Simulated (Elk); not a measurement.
## Which kernel shows the exciton? All-electron spectra of BaTe (Fm-3m)

Wanted: ε₂ and ε(0) of BaTe (Fm-3m) at five levels, with cost.

Main program and level: Elk 11.2.3 (patched build); PBE with a scissors shift, linear response and BSE, all-electron APW+lo.

The database entry behind the starting cell differs from later determinations by our own check (about 0.2 % short), so it need not match the best structure at ambient conditions.

**1. The structure**

Symmetry: Fm-3m, No. 225, cubic system. Conventional cell: a = 6.986 Å, b = 6.986 Å, c = 6.986 Å, α = 90.00°, β = 90.00°, γ = 90.00°. Nearest to Ba lie 6 Te at 3.49 Å. Te has 6 Ba at 3.49 Å nearest. Farther neighbours and most contacts between anions are not listed.

As a file:

```cif
data_structure
_symmetry_space_group_name_H-M 'P 1'
_symmetry_Int_Tables_number 1
_cell_length_a 4.9398
_cell_length_b 4.9398
_cell_length_c 4.9398
_cell_angle_alpha 60.000
_cell_angle_beta 60.000
_cell_angle_gamma 60.000
_cell_volume 85.24
loop_
_atom_site_label
_atom_site_type_symbol
_atom_site_fract_x
_atom_site_fract_y
_atom_site_fract_z
_atom_site_occupancy
Ba1 Ba 0.00000 0.00000 0.00000 1
Te2 Te 0.50000 0.50000 0.50000 1
```

The cell and positions come from the Crystallography Open Database and are kept as given unless a step says otherwise. Spin-orbit coupling is left out unless a step names it.

**2. Ground state**

File elk.in:

```
tasks
  0

xctype
  20

rgkmax
  8.5

gmaxvr
  18.0

lmaxapw
  10

lmaxo
  8

nxlo
  2

lorbcnd
  .true.

autolinengy
  .true.

tshift
  .false.

ngridk
  6 6 6

swidth
  0.0005

maxscl
  80

sppath
  './'

avec
  -0.0000000000 6.6008133533 6.6008133533
  6.6008133533 -0.0000000000 6.6008133533
  6.6008133533 6.6008133533 -0.0000000000

atoms
  2
  'Ba.in'
  1
  0.0000000000 0.0000000000 0.0000000000
  'Te.in'
  1
  0.5000000000 0.5000000000 0.5000000000
```

Command:

```sh
> OMP_NUM_THREADS=4 elk > log
```

Numbers of over 12 decimals in the logs are rounded to 6 here.

Log:

```text
┌─────────────────────────┐
│ Elk code version 11.2.3 │
└─────────────────────────┘

All units are atomic (Hartree, Bohr, etc.)

┌─────────────────────────────────────────────────┐
│ Ground-state run starting from atomic densities │
└─────────────────────────────────────────────────┘

Lattice vectors :
  -0.000000000       6.600813353       6.600813353
   6.600813353      -0.000000000       6.600813353
   6.600813353       6.600813353      -0.000000000

Reciprocal lattice vectors :
 -0.4759402342      0.4759402342      0.4759402342
  0.4759402342     -0.4759402342      0.4759402342
  0.4759402342      0.4759402342     -0.4759402342

Unit cell volume      :    575.2046042
Brillouin zone volume :   0.4312382266

Muffin-tin inner radius fraction :   0.1000000000E-01

Nuclei treated as point charges

Species : 1 (Ba)
 parameters loaded from : Ba.in
 name : barium
 nuclear charge    :   -56.00000000
 electronic charge :    56.00000000
 atomic mass :    250331.8071
 muffin-tin radius :    2.800000000
 number of radial points in muffin-tin :   1393
 inner part over the whole radius :   0.9950032293E-02
 number on inner part of muffin-tin    :    996
 approximate nuclear radius :   0.9171481901E-04
 number of mesh points to nuclear radius :    504
 atomic positions (lattice), magnetic fields (Cartesian) :
  1 :   0.00000000  0.00000000  0.00000000    0.00000000  0.00000000  0.00000000

Species : 2 (Te)
 parameters loaded from : Te.in
 name : tellurium
 nuclear charge    :   -52.00000000
 electronic charge :    52.00000000
 atomic mass :    232600.5708
 muffin-tin radius :    2.600000000
 number of radial points in muffin-tin :   1193
 inner part over the whole radius :   0.9992174838E-02
 number on inner part of muffin-tin    :    851
 approximate nuclear radius :   0.8944870508E-04
 number of mesh points to nuclear radius :    430
 atomic positions (lattice), magnetic fields (Cartesian) :
  1 :   0.50000000  0.50000000  0.50000000    0.00000000  0.00000000  0.00000000

Total number of atoms per unit cell :    2
Total muffin-tin volume :    165.5744992
 ratio of muffin-tin to unit cell volume :   0.2878532230

Spin treatment :
 spin-unpolarised

Number of Bravais lattice symmetries :   48
Number of crystal symmetries         :   48
Crystal has inversion symmetry
Real symmetric eigensolver will be used

k-point grid :      6     6     6
k-point offset :    0.000000000       0.000000000       0.000000000
k-point set is reduced with full crystal symmetry group
Total number of k-points :       16

Muffin-tin radius times maximum |G+k| :    8.500000000
 using average radius
Maximum |G+k| for APW functions       :    3.148148148
Maximum (1/2)|G+k|²                   :    4.955418381
Maximum |G| for potential and density :    18.00000000
Constant for pseudocharge density :   13
 order of it for each species :   20  20
[...]
sum of occupied eigenvalues :     -9153.8750790555
 electron kinetic            :      15876.258375280
 core electron kinetic       :      15444.188942002
 Coulomb                     :     -30438.727492433
 Coulomb potential           :     -24528.630002570
 nuclear-nuclear             :     -1254.4741481600
 electron-nuclear            :     -33857.558919102
 Hartree                     :      4673.3055748289
 Madelung                    :     -18174.412491148
 xc potential                :     -501.50345176534
 exchange                    :     -368.74805303943
 correlation                 :     -5.857404
 electron entropic           :    -0.10194186022804E-11
 total energy                :     -14937.074574652

Difference between fixed linearisation and Fermi energies (dlefe) :  -0.1855105478

Density of states at Fermi energy :   0.2000382179E-06
 (states/Hartree/unit cell)

Estimated indirect band gap :   0.6728942462E-01
 from k-point 1 to k-point 13
Estimated direct band gap   :   0.7910128217E-01
 at k-point 13

Charges :
 core                        :    72.00000000
 valence                     :    36.00000000
 interstitial                :    4.262366162
 muffin-tins (core leakage)
  species : 1 (Ba)
   atom 1                    :    53.60619145     (  0.5069388919E-05)
  species : 2 (Te)
   atom 1                    :    50.13144239     (  0.4075719274E-03)
 total in muffin-tins        :    103.7376338
 total calculated charge     :    107.9995717
 total charge                :    108.0000000
 error                       :   0.4283325637E-03

[... loops left out ...]

┌──────────────────┐
│ Loop number : 15 │
└──────────────────┘

Energies :
 Fermi                       :     0.166288
 sum of occupied eigenvalues :     -9140.5438858183
 electron kinetic            :      15876.175212670
 core electron kinetic       :      15443.467014124
 Coulomb                     :     -30437.992787149
 Coulomb potential           :     -24527.648479895
 nuclear-nuclear             :     -1254.4741481600
 electron-nuclear            :     -33856.644448526
 Hartree                     :      4673.1258095370
 Madelung                    :     -18174.168547202
 xc potential                :     -489.07061859344
 exchange                    :     -368.73676391461
 correlation                 :     -5.858237
 electron entropic           :    -0.10223090161888E-11
 total energy                :     -14936.412575705

Difference between fixed linearisation and Fermi energies (dlefe) :  -0.1359110940

Density of states at Fermi energy :   0.2000385901E-06
 (states/Hartree/unit cell)

Estimated indirect band gap :   0.5849947513E-01
 from k-point 1 to k-point 13
Estimated direct band gap   :   0.7142266602E-01
 at k-point 13

Charges :
 core                        :    72.00000000
 valence                     :    36.00000000
 interstitial                :    4.272598337
 muffin-tins (core leakage)
  species : 1 (Ba)
   atom 1                    :    53.66131267     (  0.5044324475E-05)
  species : 2 (Te)
   atom 1                    :    50.06608899     (  0.4036225585E-03)
 total in muffin-tins        :    103.7274017
 total calculated charge     :    107.9995772
 total charge                :    108.0000000
 error                       :   0.4227504810E-03

┌──────────────────────────────┐
│ Self-consistent loop stopped │
└──────────────────────────────┘

Warning : core states of species 2 leak from the muffin-tin :   0.4036225585E-03

Wrote STATE.OUT
```

The job ended after 15 s (4 threads of Arm Neoverse V1, shared host; peak memory 0.27 GiB; 41 s of CPU time).

Gap 1.59 eV, least direct gap 1.94 eV on this mesh.

**3. TB09 potential**

The TB09 potential is fitted to give wider gaps than a GGA at the cost of a density functional; the difference of the two least direct gaps sets the scissors shift.

Changes to elk.in since step 2:

```diff
@@ -4,3 +4,3 @@
 xctype
-  20
+  100 208 12
 
@@ -18,9 +18,3 @@
 
-nxlo
-  2
-
 lorbcnd
-  .true.
-
-autolinengy
   .true.
@@ -37,3 +31,12 @@
 maxscl
-  80
+  35
+
+mixtype
+  3
+
+epspot
+  1.e-5
+
+epsengy
+  1.0
```

Command:

```sh
> OMP_NUM_THREADS=4 elk > log
```

Log:

```text
┌─────────────────────────┐
│ Elk code version 11.2.3 │
└─────────────────────────┘

All units are atomic (Hartree, Bohr, etc.)

┌─────────────────────────────────────────────────┐
│ Ground-state run starting from atomic densities │
└─────────────────────────────────────────────────┘

Lattice vectors :
  -0.000000000       6.600813353       6.600813353
   6.600813353      -0.000000000       6.600813353
   6.600813353       6.600813353      -0.000000000

Reciprocal lattice vectors :
 -0.4759402342      0.4759402342      0.4759402342
[...]
muffin-tins (core leakage)
  species : 1 (Ba)
   atom 1                    :    53.68280800     (  0.4701074133E-05)
  species : 2 (Te)
   atom 1                    :    50.13237758     (  0.3880726799E-03)
 total in muffin-tins        :    103.8151856
 total calculated charge     :    107.9995894
 total charge                :    108.0000000
 error                       :   0.4106306222E-03

Tran-Blaha '09 constant c :    1.204273972

┌──────────────────────────────┐
│ Self-consistent loop stopped │
└──────────────────────────────┘

Warning : core states of species 2 leak from the muffin-tin :   0.3880726799E-03

Wrote STATE.OUT
[key lines of the parts left out:]
total energy                :     -14561.577756453
```

Wall time 69 s (4 threads); peak memory 0.32 GiB.

Gap 2.24 eV, least direct gap 2.55 eV on this mesh. The potential's own target was not met, but the gap had settled. The shift taken is 0.611 eV.

**4. Shifted mesh for spectra**

Spectra converge faster on a mesh shifted off the symmetry points, so the states are solved again there.

Changes to elk.in since step 3:

```diff
@@ -4,3 +4,3 @@
 xctype
-  100 208 12
+  20
 
@@ -18,3 +18,9 @@
 
+nxlo
+  2
+
 lorbcnd
+  .true.
+
+autolinengy
   .true.
@@ -25,3 +31,3 @@
 ngridk
-  6 6 6
+  4 4 4
 
@@ -31,12 +37,9 @@
 maxscl
-  35
+  80
 
-mixtype
-  3
+vkloff
+  0.05 0.15 0.25
 
-epspot
-  1.e-5
-
-epsengy
-  1.0
+nempty
+  10
```

Command:

```sh
> OMP_NUM_THREADS=4 elk > log
```

Log:

```text
┌─────────────────────────┐
│ Elk code version 11.2.3 │
└─────────────────────────┘

All units are atomic (Hartree, Bohr, etc.)

┌─────────────────────────────────────────────────┐
│ Ground-state run starting from atomic densities │
└─────────────────────────────────────────────────┘

Lattice vectors :
  -0.000000000       6.600813353       6.600813353
   6.600813353      -0.000000000       6.600813353
   6.600813353       6.600813353      -0.000000000

Reciprocal lattice vectors :
 -0.4759402342      0.4759402342      0.4759402342
[...]
interstitial                :    4.271706820
 muffin-tins (core leakage)
  species : 1 (Ba)
   atom 1                    :    53.66116887     (  0.5044360648E-05)
  species : 2 (Te)
   atom 1                    :    50.06712431     (  0.4036617259E-03)
 total in muffin-tins        :    103.7282932
 total calculated charge     :    107.9995741
 total charge                :    108.0000000
 error                       :   0.4259360228E-03

┌──────────────────────────────┐
│ Self-consistent loop stopped │
└──────────────────────────────┘

Warning : core states of species 2 leak from the muffin-tin :   0.4036617259E-03

Wrote STATE.OUT
[key lines of the parts left out:]
total energy                :     -14936.412421883
```

The job ended after 35 s (4 threads; peak memory 0.29 GiB).

Gap 1.65 eV, least direct gap 1.98 eV on this mesh.

**5. Independent particles**

The simplest spectrum: a sum over transitions, no local fields.

Changes to elk.in since step 4:

```diff
@@ -1,3 +1,4 @@
 tasks
-  0
+  120
+  121
 
@@ -33,8 +34,2 @@
 
-swidth
-  0.0005
-
-maxscl
-  80
-
 vkloff
@@ -44,2 +39,20 @@
   10
+
+swidth
+  0.00551
+
+scissor
+  0.02245
+
+gmaxrf
+  2.5
+
+wplot
+  231 100 0
+  0.0 0.4246
+
+optcomp
+  1 1
+  2 2
+  3 3
```

Command:

```sh
> OMP_NUM_THREADS=4 elk > log
```

Log:

```text
┌─────────────────────────────────┐
│ Elk code version 11.2.3 started │
└─────────────────────────────────┘

Info(readinput): the functional depends on the density's gradient
 muffin-tin radial points multiplied by    2.00000
 (not where nrmtscf is given)

┌────────────────────┐
│ Current task : 120 │
└────────────────────┘

Info(genpmat): 1 of 64 k-points
Info(genpmat): 2 of 64 k-points
[... further progress lines ...]

Info(writepmat):
 momentum matrix elements written to file PMAT.OUT

┌────────────────────┐
│ Current task : 121 │
└────────────────────┘
Info(dielectric): 1 of 64 k-points
Info(dielectric): 3 of 64 k-points
[... further progress lines ...]

Info(dielectric):
 dielectric tensor written to EPSILON_ij.OUT
 optical conductivity written to SIGMA_ij.OUT
 for components
  i = 1, j = 1
  i = 2, j = 2
  i = 3, j = 3

┌──────────────────┐
│ Elk code stopped │
└──────────────────┘
```

Wall time 2.5 s (4 threads); peak memory 0.19 GiB.

ε(0) = 6.12, tallest peak 8.68 at 6.40 eV.

**6. RPA with local fields**

Local fields come in through the Hartree kernel.

Changes to elk.in since step 5:

```diff
@@ -1,4 +1,3 @@
 tasks
-  120
-  121
+  320
 
@@ -47,3 +46,3 @@
 gmaxrf
-  2.5
+  1.5
 
@@ -57,2 +56,5 @@
   3 3
+
+fxctype
+  1
```

Command:

```sh
> OMP_NUM_THREADS=4 elk > log
```

Log:

```text
┌─────────────────────────────────┐
│ Elk code version 11.2.3 started │
└─────────────────────────────────┘

Info(readinput): the functional depends on the density's gradient
 muffin-tin radial points multiplied by    2.00000
 (not where nrmtscf is given)

┌────────────────────┐
│ Current task : 320 │
└────────────────────┘
Info(tddftlr): 1 of 64 k-points
Info(tddftlr): 2 of 64 k-points
[... further progress lines ...]

Info(tddftlr):
 Dielectric tensor written to EPSILON_TDDFT_ij.OUT
 Inverse written to EPSINV_TDDFT_ij.OUT
 Macroscopic part written to EPSM_TDDFT_ij.OUT
 for components
  i = 1, j = 1
  i = 2, j = 2
  i = 3, j = 3

 Faraday angle parameters Δδ and Δβ written to FARADAY.OUT
 MOKE Kerr angle written to KERR_TDDFT.OUT
 Magnetic linear dichroism (MLD) spectrum written to MLD.OUT

 Note that the q-vector is zero and therefore the head of the
 tensor is a 3 × 3 matrix and the wings are 3 × ngrf matrices

┌──────────────────┐
│ Elk code stopped │
└──────────────────┘
```

Elapsed: 10 s, on 4 threads; peak memory 0.2 GiB; 40 s of CPU time.

ε(0) = 5.31, tallest peak 7.58 at 6.50 eV.

**7. Bootstrap kernel**

The bootstrap kernel is long-ranged and tied to the screening, and can bind an exciton.

Changes to elk.in since step 6:

```diff
@@ -58,3 +58,3 @@
 fxctype
-  1
+  210
```

Command:

```sh
> OMP_NUM_THREADS=4 elk > log
```

Log:

```text
┌─────────────────────────────────┐
│ Elk code version 11.2.3 started │
└─────────────────────────────────┘

Info(readinput): the functional depends on the density's gradient
 muffin-tin radial points multiplied by    2.00000
 (not where nrmtscf is given)

┌────────────────────┐
│ Current task : 320 │
└────────────────────┘
Info(tddftlr): 1 of 64 k-points
Info(tddftlr): 2 of 64 k-points
[... further progress lines ...]
Info(tddftlr): done 10 bootstrap iterations
 head of matrix v⁻¹⸍² f_xc v⁻¹⸍² :   0.1386212854
  multiplied by -4π gives α :   -1.741966447

Info(tddftlr):
 Dielectric tensor written to EPSILON_TDDFT_ij.OUT
 Inverse written to EPSINV_TDDFT_ij.OUT
 Macroscopic part written to EPSM_TDDFT_ij.OUT
 for components
  i = 1, j = 1
  i = 2, j = 2
  i = 3, j = 3

 Faraday angle parameters Δδ and Δβ written to FARADAY.OUT
 MOKE Kerr angle written to KERR_TDDFT.OUT
 Magnetic linear dichroism (MLD) spectrum written to MLD.OUT

 Note that the q-vector is zero and therefore the head of the
 tensor is a 3 × 3 matrix and the wings are 3 × ngrf matrices

┌──────────────────┐
│ Elk code stopped │
└──────────────────┘
```

Run time: 10 s. Hardware: 4 threads; peak memory 0.2 GiB.

ε(0) = 5.91, tallest peak 7.84 at 4.90 eV.

**8. Adiabatic LDA kernel**

A local kernel lacks the 1/q² term that binds excitons in a solid.

Changes to elk.in since step 7:

```diff
@@ -58,3 +58,3 @@
 fxctype
-  210
+  3
```

Command:

```sh
> OMP_NUM_THREADS=4 elk > log
```

Log:

```text
┌─────────────────────────────────┐
│ Elk code version 11.2.3 started │
└─────────────────────────────────┘

Info(readinput): the functional depends on the density's gradient
 muffin-tin radial points multiplied by    2.00000
 (not where nrmtscf is given)

┌────────────────────┐
│ Current task : 320 │
└────────────────────┘
Info(tddftlr): 1 of 64 k-points
Info(tddftlr): 2 of 64 k-points
[... further progress lines ...]

Info(tddftlr):
 Dielectric tensor written to EPSILON_TDDFT_ij.OUT
 Inverse written to EPSINV_TDDFT_ij.OUT
 Macroscopic part written to EPSM_TDDFT_ij.OUT
 for components
  i = 1, j = 1
  i = 2, j = 2
  i = 3, j = 3

 Faraday angle parameters Δδ and Δβ written to FARADAY.OUT
 MOKE Kerr angle written to KERR_TDDFT.OUT
 Magnetic linear dichroism (MLD) spectrum written to MLD.OUT

 Note that the q-vector is zero and therefore the head of the
 tensor is a 3 × 3 matrix and the wings are 3 × ngrf matrices

┌──────────────────┐
│ Elk code stopped │
└──────────────────┘
```

Run time: 15 s. Hardware: 4 threads; peak memory 0.21 GiB.

ε(0) = 5.49, tallest peak 7.77 at 6.50 eV.

**9. Inverse dielectric matrix**

The static inverse dielectric matrix screens the electron-hole attraction in the next steps.

Changes to elk.in since step 8:

```diff
@@ -1,3 +1,3 @@
 tasks
-  320
+  180
 
@@ -46,3 +46,3 @@
 gmaxrf
-  1.5
+  2.5
 
@@ -56,5 +56,2 @@
   3 3
-
-fxctype
-  3
```

Command:

```sh
> OMP_NUM_THREADS=4 elk > log
```

Log:

```text
┌─────────────────────────────────┐
│ Elk code version 11.2.3 started │
└─────────────────────────────────┘

Info(readinput): the functional depends on the density's gradient
 muffin-tin radial points multiplied by    2.00000
 (not where nrmtscf is given)

┌────────────────────┐
│ Current task : 180 │
└────────────────────┘

Info(epsinv): 1 of 8 q-points
Info(epsinv): 2 of 8 q-points
[... further progress lines ...]

Info(writeepsinv):
 inverse RPA dielectric function, ϵ⁻¹(G,G',q,w), written to EPSINV.OUT

┌──────────────────┐
│ Elk code stopped │
└──────────────────┘
```

Elapsed: 3.4 min, on 4 threads; peak memory 0.21 GiB; 14 min of CPU time.

**10. BSE**

Light makes an electron and a hole together. The Bethe-Salpeter equation adds their screened attraction and their exchange, in a window of bands around the gap.

Changes to elk.in since step 9:

```diff
@@ -1,3 +1,5 @@
 tasks
-  180
+  185
+  186
+  187
 
@@ -57,2 +59,8 @@
 
+nvbse
+  3
+
+ncbse
+  3
+
 sppath
```

Command:

```sh
> OMP_NUM_THREADS=4 elk > log
```

Log:

```text
┌─────────────────────────────────┐
│ Elk code version 11.2.3 started │
└─────────────────────────────────┘

Info(readinput): the functional depends on the density's gradient
 muffin-tin radial points multiplied by    2.00000
 (not where nrmtscf is given)

┌────────────────────┐
│ Current task : 185 │
└────────────────────┘

Info(writehmlbse): setting up BSE Hamiltonian matrix
Info(hmlxbse): 1 of 64 k-points
Info(hmlxbse): 2 of 64 k-points
[... further progress lines ...]

Info(writehmlbse): BSE Hamiltonian matrix written to HMLBSE.OUT

┌────────────────────┐
│ Current task : 186 │
└────────────────────┘
Info(writeevbse): diagonalising the BSE Hamiltonian matrix

Info(writeevbse):
 BSE eigenvectors and eigenvalues written to EVBSE.OUT
 BSE eigenvalues written to EIGVAL_BSE.OUT

┌────────────────────┐
│ Current task : 187 │
└────────────────────┘

Info(dielectric_bse):
 dielectric tensor written to EPSILON_BSE_ij.OUT
 for components
  i = 1, j = 1
  i = 2, j = 2
  i = 3, j = 3

┌──────────────────┐
│ Elk code stopped │
└──────────────────┘
```

It took 71 s on 4 threads; peak memory 0.22 GiB; 5.1 min of CPU time.

ε(0) = 5.01, tallest peak 7.80 at 4.55 eV; lowest state 2.193 eV.

The ε₂, BSE has structure finer than the step of the table below, so its rows give means over 0.5 eV, whole bins alone (the curve runs from 0 to 11.5 eV). Peaks (eV: height): 2.30: 5.64, 2.80: 5.19, 4.55: 7.80, 5.20: 6.28.

Broadening 0.15 eV; scissors 0.61 eV from TB09; shifted mesh; transition window only; mean of xx, yy and zz. Limits: finite bands, cutoff and mesh; exciton not shown settled in the k mesh. Table of ε₂, BSE by photon energy; means over each step:

```
photon energy (eV)  ε₂, BSE
               0.5   0.0594
               1.0    0.149
               1.5    0.381
               2.0     2.28
               2.5     4.62
               3.0     4.14
               3.5     5.00
               4.0     6.25
               4.5     7.42
               5.0     5.62
               5.5     4.63
               6.0     4.06
               6.5     1.58
               7.0    0.408
               7.5    0.183
               8.0    0.110
               8.5   0.0757
               9.0   0.0557
               9.5   0.0428
              10.0   0.0339
              10.5   0.0275
              11.0   0.0227
```

[end of part 1 of 2]

[Paths, hosts, dates, memory and timing lines, banners, echoed tables and standing remarks are left out of the program output.]

[Logs are printed without paths, hosts, clocks, repeated set-up lines and the standing remarks that a program may print on its own settings, such as how far it seeks lower states.]

[Runs of the session that timed out or met a known fault of the program may be left out.]

[Hosts, paths, dates, database ids (printed as entryN), source tags and the programs' standing remarks are cut or masked in the printed files.]
